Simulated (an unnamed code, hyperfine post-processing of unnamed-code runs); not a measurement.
# Rb2NaFeF6: paramagnetic NMR shifts, part 2 of 2

Wanted: contact shifts and dipolar anisotropies of 23Na, 19F and 87Rb in paramagnetic Rb2NaFeF6 at 330 K.

DFT, PBEsol+U, plane-wave PAW, default files, collinear spin, scalar-relativistic.

So far. Step 2 (Saturated spin state): Spin density in the ac plane at fractional y = 0.230, with atoms of Rb and F within 0.2 Å of it.

### 3. Reversing single moments

Above the ordering point the moments are not free: their couplings set the Weiss constant, which scales every shift. Reversing one ion measures these couplings, and shows at once how much of each shift that ion sends.

The input, input.yaml:

```yaml
crystal:
  lattice:
    - [0.0, 8.462, 8.462]
    - [4.231, 0.0, 4.231]
    - [4.231, 4.231, 0.0]
  atoms:
    - { symbol: Rb, position: [0.3750011463, 0.7499992358, 0.7499992358] }
    - { symbol: Rb, position: [0.8750011463, 0.7499992358, 0.7499992358] }
    - { symbol: Rb, position: [0.1249988537, 0.2500007642, 0.2500007642] }
    - { symbol: Rb, position: [0.6249988537, 0.2500007642, 0.2500007642] }
    - { symbol: Fe, position: [0.0, 0.0, 0.0], spin: -4.0 }
    - { symbol: Fe, position: [0.5, 0.0, 0.0], spin: 4.0 }
    - { symbol: Na, position: [0.25, 0.5, 0.5] }
    - { symbol: Na, position: [0.75, 0.5, 0.5] }
    - { symbol: F, position: [0.3847907881, 0.7695823423, 0.2304180407] }
    - { symbol: F, position: [0.8847907881, 0.7695823423, 0.2304180407] }
    - { symbol: F, position: [0.1152092119, 0.2304176577, 0.7695819593] }
    - { symbol: F, position: [0.6152092119, 0.2304176577, 0.7695819593] }
    - { symbol: F, position: [0.3847907881, 0.2304180407, 0.7695823423] }
    - { symbol: F, position: [0.8847907881, 0.2304180407, 0.7695823423] }
    - { symbol: F, position: [0.1152092119, 0.7695819593, 0.7695819593] }
    - { symbol: F, position: [0.6152092119, 0.7695819593, 0.7695819593] }
    - { symbol: F, position: [0.1152092119, 0.7695819593, 0.2304176577] }
    - { symbol: F, position: [0.6152092119, 0.7695819593, 0.2304176577] }
    - { symbol: F, position: [0.3847907881, 0.2304180407, 0.2304180407] }
    - { symbol: F, position: [0.8847907881, 0.2304180407, 0.2304180407] }
magnetization:
  spin_polarized: true
kpoints:
  mp_grid: { grid: [4, 4, 4] }
scf:
  lower_state_search: "off"
  occupations: { method: fermi_dirac, width: 0.02 }
hamiltonian:
  xc: pbesol
  hubbard: [{ species: Fe, l: d, u_eff: 4 }]
output:
  efg:
    contact_densities: true
    quadrupole_moments_barn: { Rb: 0.1335, Na: 0.104 }
  forces: false
```

Run with:

```sh
$ dft run input.yaml --threads 4 --pin off --max-ram 16384MiB --backend cpu --events-out ev --progress --plain --runs-dir out
```

Log:

```text
[a pick of lines, long numbers rounded; other set-up, energy and force rows are left out]
[...]
atom   1  Rb V_zz =    +0.000682   η = 0.0000   by run symmetry: allowed   C_q = +0.0022 MHz
[...]
atom   2  Rb V_zz =    +0.000682   η = 0.0000   by run symmetry: allowed   C_q = +0.0022 MHz
[...]
atom   3  Rb V_zz =    +0.000682   η = 0.0000   by run symmetry: allowed   C_q = +0.0022 MHz
[...]
atom   4  Rb V_zz =    +0.000682   η = 0.0000   by run symmetry: allowed   C_q = +0.0022 MHz
[...]
atom   5  Fe V_zz =    +0.000991   η = 0.0000   by run symmetry: allowed
[...]
atom   6  Fe V_zz =    +0.000991   η = 0.0000   by run symmetry: allowed
[...]
atom   7  Na V_zz =    +0.003196   η = 0.0000   by run symmetry: allowed   C_q = +0.0080 MHz
[...]
atom   8  Na V_zz =    +0.003196   η = 0.0000   by run symmetry: allowed   C_q = +0.0080 MHz
[...]
atom   9  F  V_zz =    +6.481135   η = 0.0000   by run symmetry: allowed
[...]
atom  10  F  V_zz =    +6.481135   η = 0.0000   by run symmetry: allowed
[...]
atom  11  F  V_zz =    +6.481135   η = 0.0000   by run symmetry: allowed
[...]
atom  12  F  V_zz =    +6.481135   η = 0.0000   by run symmetry: allowed
[...]
atom  13  F  V_zz =    +6.481135   η = 0.0000   by run symmetry: allowed
[...]
atom  14  F  V_zz =    +6.481135   η = 0.0000   by run symmetry: allowed
[...]
atom  15  F  V_zz =    +6.481135   η = 0.0000   by run symmetry: allowed
[...]
atom  16  F  V_zz =    +6.481135   η = 0.0000   by run symmetry: allowed
[...]
atom  17  F  V_zz =    +6.481135   η = 0.0000   by run symmetry: allowed
[...]
atom  18  F  V_zz =    +6.481135   η = 0.0000   by run symmetry: allowed
[...]
atom  19  F  V_zz =    +6.481135   η = 0.0000   by run symmetry: allowed
[...]
atom  20  F  V_zz =    +6.481135   η = 0.0000   by run symmetry: allowed
[...]
Occupation matrices written to <dir>
```

Wall time 7.2 s (4 threads of Intel Xeon 6975P-C (Granite Rapids), shared host); peak memory 1.5 GiB.

The parallel state has -34338.8456 eV at zero smearing. Each flip reverses one ion with all its periodic images. It gives an energy and, by half the change of the contact field, the share of that set of ions in each shift at 330 K (ppm; atoms of one site can get unlike shares):

| atom reversed | energy (eV) | change (meV) | Na | F | Rb |
| --- | --- | --- | --- | --- | --- |
| Fe5 | -34338.8473 | -1.7 | 2420 | 95 / 16600 | 71 / 200 |

In mean-field theory Θ = ΔE (S + 1) / (6 S k_B): Θ = -5 K. Couplings between an ion and its own images are missing, and in this cell images lie no farther than 1.2 times the shortest distance between magnetic ions, so couplings that may matter are lost and this Θ is not relied on. Θ = 0 is used for the shifts.

### 4. Other levels of theory

Spin transfer to the ligands hangs on how far the functional delocalises the open shell, so other levels show how much the fields depend on it.

Contact fields (T) with all moments parallel; times on 4 threads of Intel Xeon 6975P-C (Granite Rapids), shared host. Each level takes the cutoff that its files ask for.

| level | moment (μB) | time | Na | F | Rb |
| --- | --- | --- | --- | --- | --- |
| PBEsol +U Fe 4 eV | 10.00 | 17 s | 1.02 | 3.51 | 0.0569 |
| r2SCAN | 10.00 | 22 s | 1.03 | 4.70 | -0.214 |
| PBEsol | 10.00 | 9.3 s | 1.19 | 3.92 | 0.0608 |

### 5. Shifts at temperature

The shift is δ = B · g μB (S + 1) / (3 k_B (T − Θ)) with g = 2; at 330 K and Θ = 0 K one tesla gives 4749 ppm. The anisotropy is a sum over point dipoles on the Fe ions, scaled alike; on atoms bound to Fe, spin in their own p shell adds an anisotropy that this leaves out.

| site | nucleus | δ_iso (ppm) | reduced anisotropy (ppm) | asymmetry |
| --- | --- | --- | --- | --- |
| Na | 23Na | 4840 | 0.0 | 0.00 |
| F | 19F | 16700 | 5710 | 0.00 |
| Rb | 87Rb | 270 | 0.0 | 0.00 |

The reduced anisotropy is δ_zz − δ_iso, with zz the principal value farthest from δ_iso. The Weiss constant adds its own doubt: exchange couplings from semilocal functionals with a U can miss even their sign, and a Θ lower by 100 K would lower every shift by 23 %.

### 6. A run that failed

One trial run was spoilt on purpose (an unknown element).

input.yaml: that of step 3 with these lines changed.

```diff
@@ -6,3 +6,3 @@
   atoms:
-    - { symbol: Rb, position: [0.3750011463, 0.7499992358, 0.7499992358] }
+    - { symbol: Xx, position: [0.3750011463, 0.7499992358, 0.7499992358] }
     - { symbol: Rb, position: [0.8750011463, 0.7499992358, 0.7499992358] }
@@ -10,4 +10,4 @@
     - { symbol: Rb, position: [0.6249988537, 0.2500007642, 0.2500007642] }
-    - { symbol: Fe, position: [0.0, 0.0, 0.0], spin: -4.0 }
-    - { symbol: Fe, position: [0.5, 0.0, 0.0], spin: 4.0 }
+    - { symbol: Fe, position: [0.0, 0.0, 0.0], spin: 5.0 }
+    - { symbol: Fe, position: [0.5, 0.0, 0.0], spin: 5.0 }
     - { symbol: Na, position: [0.25, 0.5, 0.5] }
@@ -33,2 +33,3 @@
   occupations: { method: fermi_dirac, width: 0.02 }
+  max_iter: 100
 hamiltonian:
@@ -40,2 +41,2 @@
     quadrupole_moments_barn: { Rb: 0.1335, Na: 0.104 }
-  forces: false
+  forces: true
```

Log:

```text
Error: YAML parse error: error: line 7 column 17: `Xx` is not an element symbol (H … Og, case-exact)
 --> <input>:7:17
  |
5 |     - [4.231, 4.231, 0.0]
6 |   atoms:
7 |     - { symbol: Xx, position: [0.3750011463, 0.7499992358, 0.7499992358] }
  |                 ^ `Xx` is not an element symbol (H … Og, case-exact)
8 |     - { symbol: Rb, position: [0.8750011463, 0.7499992358, 0.7499992358] }
9 |     - { symbol: Rb, position: [0.1249988537, 0.2500007642, 0.2500007642] }
  |
```

Run time: 0.02 s. Hardware: 4 threads; peak memory 0.027 GiB.

The program refused it. It gives no fields.

### 7. Outcome

```
spin of Fe                                   : 2.50
Weiss constant, mean field (rough, not used) : -5 K
23Na contact shift at 330 K, Θ = 0 K         : 4840 ppm
19F contact shift at 330 K, Θ = 0 K          : 16700 ppm
87Rb contact shift at 330 K, Θ = 0 K         : 270 ppm
```

**Reading.** At 330 K the Fe moments shift 23Na on Na by 4840 ppm, 19F on F by 16700 ppm and 87Rb on Rb by 270 ppm, scaled with a pure Curie law. No measured Weiss constant is at hand, and the one from single flips is too rough to scale with, so the shifts are given for a pure Curie law; each 30 K of Θ would move them by about 9 %. Over the levels shown that keep the moment, the field at Na runs from 1.02 T (PBEsol +U Fe 4 eV) to 1.19 T (PBEsol); among the sites in the table it changes sign at Rb. On Rb the levels differ even in sign, so neither size nor sign of that shift is settled. All this holds only well above the ordering temperature and the strongest exchange, neither of which is computed. The orbital (chemical) shift and the pseudocontact shift from g anisotropy are not included. For anions bound to the magnetic ion the point-dipole anisotropy lacks the spin in their own p orbitals, and their lines are broad and relax fast. On F total and valence fields differ by over a quarter of the total (by up to 0.46 times the total); that core part hangs on the functional and on the program's treatment of the cores, and where it exceeds the total neither size nor sign of the shift is settled. The dipole sum is for a spherical crystallite; bulk susceptibility, which broadens real lines, and quadrupolar couplings are left out.

[Logs are printed without paths, hosts, clocks, repeated set-up lines and the standing remarks that a program may print on its own settings, such as how far it seeks lower states.]

[Hosts, paths, dates, database ids (printed as entryN), source tags and the programs' standing remarks are cut or masked in the printed files.]
